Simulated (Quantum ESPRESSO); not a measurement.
# BaFeF4: which magnetic order is lowest, part 2 of 2

A self-consistent run ends on one state, which hangs on the start. Several orders of BaFeF4 are started in Quantum ESPRESSO and their energies compared.

Quantum ESPRESSO 7.5; PBEsol with U = 4.5 eV on Fe d (ortho-atomic projectors); plane waves with GBRV 1.5 PBEsol potentials, no spin-orbit coupling.

So far, absolute magnetization (μB): step 2 (start 1: ferro ++) 8.03.

## Step 3: Run 2 (antiferro +−)

File pw.in:

```
&CONTROL
  calculation = 'scf'
  prefix = 'pwscf'
  outdir = './tmp'
  pseudo_dir = './pseudo'
  disk_io = 'nowf'
/
&SYSTEM
  ibrav = 0
  nat = 12
  ntyp = 4
  ecutwfc = 40
  ecutrho = 280
  nbnd = 70
  occupations = 'smearing'
  smearing = 'fd'
  degauss = 0.00367493
  nspin = 2
  starting_magnetization(1) = 0
  starting_magnetization(2) = 0.25
  starting_magnetization(3) = -0.25
  starting_magnetization(4) = 0
/
&ELECTRONS
  conv_thr = 2.4d-08
  electron_maxstep = 150
  mixing_beta = 0.3
/
ATOMIC_SPECIES
Ba    137.3270 ba_pbesol_v1.uspp.F.UPF
Fe1    55.8450 fe_pbesol_v1.5.uspp.F.UPF
Fe2    55.8450 fe_pbesol_v1.5.uspp.F.UPF
F      18.9984 f_pbesol_v1.4.uspp.F.UPF
CELL_PARAMETERS angstrom
   2.1200000000   -7.4365000000    0.0000000000
   2.1200000000    7.4365000000    0.0000000000
   0.0000000000    0.0000000000    5.8340000000
ATOMIC_POSITIONS crystal
Ba      0.1507600000    0.8492400000    0.9600000000
Ba      0.8492400000    0.1507600000    0.4600000000
Fe1     0.5864700000    0.4135300000    0.5011600000
Fe2     0.4135300000    0.5864700000    0.0011600000
F       0.0799000000    0.9201000000    0.5074000000
F       0.9201000000    0.0799000000    0.0074000000
F       0.6690000000    0.3310000000    0.2236000000
F       0.3310000000    0.6690000000    0.7236000000
F       0.6989000000    0.3011000000    0.6990000000
F       0.3011000000    0.6989000000    0.1990000000
F       0.4689000000    0.5311000000    0.3355000000
F       0.5311000000    0.4689000000    0.8355000000
K_POINTS automatic
6 6 6 0 0 0
HUBBARD {ortho-atomic}
U Fe1-3d 4.5000
U Fe2-3d 4.5000
```

Command:

```
OMP_NUM_THREADS=1 mpirun -n 4 pw.x -nk 4 -in pw.in > pw.out
```

Output:

```text
[banner, memory and clock lines left out]
Program PWSCF v.7.5 starts

     Message from routine setup:
     using ibrav=0 with symmetry is DISCOURAGED, use correct ibrav instead

     bravais-lattice index     =            0
     lattice parameter (alat)  =      14.6128  a.u.
     unit-cell volume          =    1241.3592 (a.u.)^3
     number of atoms/cell      =           12
     number of atomic types    =            4
     number of electrons       =       108.00
     number of Kohn-Sham states=           70
     kinetic-energy cutoff     =      40.0000  Ry
     charge density cutoff     =     280.0000  Ry
     scf convergence threshold =      2.4E-08
     mixing beta               =       0.3000
     number of iterations used =            8  plain     mixing
     Exchange-correlation= SLA  PW   PSX  PSC
                           (   1   4  10   8   0   0   0)
     Hubbard projectors: ortho-atomic
     Hubbard parameters of DFT+U (Dudarev formulation) in eV:
     U(Fe1-3d) =  4.5000
     U(Fe2-3d) =  4.5000

     Internal variables: lda_plus_u =T, lda_plus_u_kind = 0

     Internal variables: orbital_resolved =F, hub_pot_fix =F, apply_U = F

     celldm(1)=  14.612842  celldm(2)=   0.000000  celldm(3)=   0.000000
     celldm(4)=   0.000000  celldm(5)=   0.000000  celldm(6)=   0.000000

     crystal axes: (cart. coord. in units of alat)
               a(1) = (   0.274157  -0.961685   0.000000 )
               a(2) = (   0.274157   0.961685   0.000000 )
               a(3) = (   0.000000   0.000000   0.754450 )

     reciprocal axes: (cart. coord. in units 2 pi/alat)
               b(1) = (  1.823770 -0.519921  0.000000 )
               b(2) = (  1.823770  0.519921 -0.000000 )
               b(3) = ( -0.000000  0.000000  1.325468 )

     PseudoPot. # 1 for Ba read from file:
     ba_pbesol_v1.uspp.F.UPF
     Pseudo is Ultrasoft + core correction, Zval = 10.0

     PseudoPot. # 2 for Fe read from file:
     fe_pbesol_v1.5.uspp.F.UPF
     Pseudo is Ultrasoft + core correction, Zval = 16.0

     PseudoPot. # 3 for Fe read from file:
     fe_pbesol_v1.5.uspp.F.UPF
     Pseudo is Ultrasoft + core correction, Zval = 16.0

     PseudoPot. # 4 for F  read from file:
     f_pbesol_v1.4.uspp.F.UPF
     Pseudo is Ultrasoft, Zval =  7.0

     atomic species   valence    mass     pseudopotential
     Ba               10.00   137.32700     Ba( 1.00)
     Fe1              16.00    55.84500     Fe( 1.00)
     Fe2              16.00    55.84500     Fe( 1.00)
     F                 7.00    18.99840     F ( 1.00)

     Starting magnetic structure
     atomic species   magnetization
     Ba              0.000
     Fe1             0.250
     Fe2            -0.250
     F               0.000

      2 Sym. Ops. (no inversion) found

   Cartesian axes

     site n.     atom                  positions (alat units)
         1        Ba     tau(   1) = (   0.2741574   0.6717176   0.7242722  )
         2        Ba     tau(   2) = (   0.2741574  -0.6717176   0.3470471  )
         3        Fe1    tau(   3) = (   0.2741574  -0.1663138   0.3781003  )
         4        Fe2    tau(   4) = (   0.2741574   0.1663138   0.0008752  )
         5        F      tau(   5) = (   0.2741574   0.8080076   0.3828081  )
         6        F      tau(   6) = (   0.2741574  -0.8080076   0.0055829  )
         7        F      tau(   7) = (   0.2741574  -0.3250495   0.1686951  )
         8        F      tau(   8) = (   0.2741574   0.3250495   0.5459202  )
         9        F      tau(   9) = (   0.2741574  -0.3825582   0.5273607  )
        10        F      tau(  10) = (   0.2741574   0.3825582   0.1501356  )
        11        F      tau(  11) = (   0.2741574   0.0598168   0.2531181  )
        12        F      tau(  12) = (   0.2741574  -0.0598168   0.6303432  )

     number of k points=    68  Fermi-Dirac smearing, width (Ry)=  0.0037
                       cart. coord. in units 2pi/alat
        k(    1) = (   0.0000000   0.0000000   0.0000000), wk =   0.0046296
        k(    2) = (   0.0000000   0.0000000   0.2209114), wk =   0.0092593
        k(    3) = (   0.0000000   0.0000000   0.4418228), wk =   0.0092593
        k(    4) = (   0.0000000   0.0000000  -0.6627342), wk =   0.0046296
        k(    5) = (   0.3039616   0.0866535   0.0000000), wk =   0.0185185
        [... 63 further k-points ...]

     Dense  grid:    98329 G-vectors     FFT dimensions: (  80,  80,  60)

     Smooth grid:    42401 G-vectors     FFT dimensions: (  60,  60,  45)

     Check: negative core charge=   -0.000017
     Generating pointlists ...
     new r_m :   0.1405 (alat units)  2.0525 (a.u.) for type    1
     new r_m :   0.1066 (alat units)  1.5574 (a.u.) for type    2
     new r_m :   0.1066 (alat units)  1.5574 (a.u.) for type    3
     new r_m :   0.1066 (alat units)  1.5574 (a.u.) for type    4

     Initial potential from superposition of free atoms

     starting charge     105.9724, renormalised to     108.0000

     negative rho (up, down):  9.869E-02 9.869E-02

     STARTING HUBBARD OCCUPATIONS:

     =================== HUBBARD OCCUPATIONS ===================
     ------------------------ ATOM    3 ------------------------
     Tr[ns(  3)] (up, down, total) =   5.00000  0.00000  5.00000
     Atomic magnetic moment for atom   3 =   5.00000
     [... lines left out ...]
     ------------------------ ATOM    4 ------------------------
     Tr[ns(  4)] (up, down, total) =   0.00000  5.00000  5.00000
     Atomic magnetic moment for atom   4 =  -5.00000
     [... lines left out ...]
     Number of occupied Hubbard levels =   10.0000

     Atomic wfc used for Hubbard projectors are orthogonalized

     Starting wfcs are   84 randomized atomic wfcs

     Self-consistent Calculation

     iteration #  1     ecut=    40.00 Ry     beta= 0.30
     Davidson diagonalization with overlap
     ethr =  1.00E-02,  avg # of iterations =  2.0

     =================== HUBBARD OCCUPATIONS ===================
     ------------------------ ATOM    3 ------------------------
     Tr[ns(  3)] (up, down, total) =   4.98154  1.22239  6.20393
     Atomic magnetic moment for atom   3 =   3.75915
     [... lines left out ...]
     ------------------------ ATOM    4 ------------------------
     Tr[ns(  4)] (up, down, total) =   1.22243  4.98153  6.20396
     Atomic magnetic moment for atom   4 =  -3.75911
     [... lines left out ...]
     Number of occupied Hubbard levels =   12.4079

     Threshold (ethr) on eigenvalues was too large:
     Diagonalizing with lowered threshold

     Davidson diagonalization with overlap
     ethr =  4.47E-04,  avg # of iterations =  1.9

     negative rho (up, down):  9.568E-02 9.568E-02

     total energy              =   -1029.77912177 Ry
     estimated scf accuracy    <       0.47814512 Ry

     total magnetization       =    -0.00 Bohr mag/cell
     absolute magnetization    =     7.90 Bohr mag/cell

     iteration #  2     ecut=    40.00 Ry     beta= 0.30
     Davidson diagonalization with overlap
     ethr =  4.43E-04,  avg # of iterations =  2.4

     negative rho (up, down):  9.418E-02 9.418E-02

     total energy              =   -1029.92117357 Ry
     estimated scf accuracy    <       0.27428616 Ry

     total magnetization       =     0.00 Bohr mag/cell
     absolute magnetization    =     7.90 Bohr mag/cell

     [... further iterations left out ...]

     iteration # 28     ecut=    40.00 Ry     beta= 0.30
     Davidson diagonalization with overlap
     ethr =  8.70E-11,  avg # of iterations =  4.4

     negative rho (up, down):  9.033E-02 9.033E-02

     total energy              =   -1029.99761245 Ry
     estimated scf accuracy    <       0.00000042 Ry

     total magnetization       =     0.00 Bohr mag/cell
     absolute magnetization    =     7.94 Bohr mag/cell

     iteration # 29     ecut=    40.00 Ry     beta= 0.30
     Davidson diagonalization with overlap
     ethr =  8.70E-11,  avg # of iterations =  3.9

     negative rho (up, down):  9.033E-02 9.033E-02

     Magnetic moment per site  (integrated on atomic sphere of radius R)
     atom   1 (R=0.140)  charge=  6.2712  magn= -0.0002
     atom   2 (R=0.140)  charge=  6.2712  magn=  0.0002
     atom   3 (R=0.107)  charge= 13.1898  magn=  3.4250
     atom   4 (R=0.107)  charge= 13.1898  magn= -3.4250
     atom   5 (R=0.107)  charge=  6.4817  magn=  0.0435
     atom   6 (R=0.107)  charge=  6.4817  magn= -0.0435
     atom   7 (R=0.107)  charge=  6.4977  magn=  0.0305
     atom   8 (R=0.107)  charge=  6.4977  magn= -0.0305
     atom   9 (R=0.107)  charge=  6.5055  magn=  0.0321
     atom  10 (R=0.107)  charge=  6.5055  magn= -0.0321
     atom  11 (R=0.107)  charge=  6.5076  magn=  0.0145
     atom  12 (R=0.107)  charge=  6.5076  magn= -0.0145

     End of self-consistent calculation

     =================== HUBBARD OCCUPATIONS ===================
     ------------------------ ATOM    3 ------------------------
     Tr[ns(  3)] (up, down, total) =   4.96275  1.16100  6.12374
     Atomic magnetic moment for atom   3 =   3.80175
     [... lines left out ...]
     ------------------------ ATOM    4 ------------------------
     Tr[ns(  4)] (up, down, total) =   1.16100  4.96275  6.12374
     Atomic magnetic moment for atom   4 =  -3.80175
     [... lines left out ...]
     Number of occupied Hubbard levels =   12.2475

     Number of k-points >= 100: set verbosity='high' to print the bands.

     the Fermi energy is     8.3831 ev

!    total energy              =   -1029.99761561 Ry
     estimated scf accuracy    <       0.00000001 Ry
     smearing contrib. (-TS)   =      -0.00000000 Ry
     internal energy E=F+TS    =   -1029.99761561 Ry

     The total energy is F=E-TS. E is the sum of the following terms:
     one-electron contribution =    -648.82990735 Ry
     hartree contribution      =     380.19074457 Ry
     xc contribution           =    -187.36556609 Ry
     ewald contribution        =    -574.07218331 Ry
     Hubbard energy            =       0.07929658 Ry

     total magnetization       =    -0.00 Bohr mag/cell
     absolute magnetization    =     7.94 Bohr mag/cell

     convergence has been achieved in  29 iterations
```

Run time: 16 min. Hardware: 4 MPI ranks of Arm Neoverse V2, shared host; peak memory 2 GiB.

Spin moment in the atom's sphere by atom:

| atom | spin moment in the atom's sphere (μB) |
| --- | --- |
| Ba1 | 0.00 |
| Ba2 | 0.00 |
| Fe3 | 3.42 |
| Fe4 | -3.42 |
| F5 | 0.04 |
| F6 | -0.04 |
| F7 | 0.03 |
| F8 | -0.03 |
| F9 | 0.03 |
| F10 | -0.03 |
| F11 | 0.01 |
| F12 | -0.01 |

Numbers from this step:

| Property | Result |
| --- | --- |
| smearing term TS | 4.43e-13 eV |
| magnetization | 0 μB |
| absolute magnetization | 7.944 μB |
| final state | antiferromagnetic |

## Step 4: The states side by side

An order is kept where moments of 0.15 μB or more survive with the typed signs; meshes match where a doubled cell samples the same k points as the first cell.

Orders:

| start | final state | typed order kept | energy over the lowest (meV a seeded atom) | largest site moment (μB) | net moment (μB a cell of the first run) | mesh matched | CPU time (s) |
| --- | --- | --- | --- | --- | --- | --- | --- |
| ferro ++ | ferromagnetic | yes | 8.534 | 3.43 | 8 | yes | 2393 |
| antiferro +- | antiferromagnetic | yes | 0 | 3.425 | 0 | yes | 3785 |

## Step 5: Occupations of the corrected shells in the lowest state

Occupations of the Hubbard shells:

| block | type | shell | spin | electrons | occupation numbers |
| --- | --- | --- | --- | --- | --- |
| 3 | Fe1 | 3d | up | 4.963 | 0.988 0.993 0.994 0.994 0.994 |
| 3 | Fe1 | 3d | down | 1.161 | 0.022 0.024 0.059 0.082 0.973 |
| 4 | Fe2 | 3d | up | 1.161 | 0.022 0.024 0.059 0.082 0.973 |
| 4 | Fe2 | 3d | down | 4.963 | 0.988 0.993 0.994 0.994 0.994 |

## Step 6: Results

* lowest state found: antiferromagnetic (from antiferro +-)
* largest site moment: 3.42 μB
* next state with moments: ferromagnetic, 8.53 meV a seeded atom higher

This is the lowest of 2 collinear or spinless starts, no proof of the ground state.

[Logs and program files are shortened in this print: banners, set-up blocks, solver, clock and traceback lines can be left out without a mark of their own.]

[Logs are printed without paths, hosts, clocks, repeated set-up lines and the standing remarks that a program may print on its own settings, such as how far it seeks lower states.]

[Hosts, paths, dates, database ids (printed as entryN), source tags and the programs' standing remarks are cut or masked in the printed files.]

[Where a cell is said to come from a database of computed structures, the database is the Materials Project.]
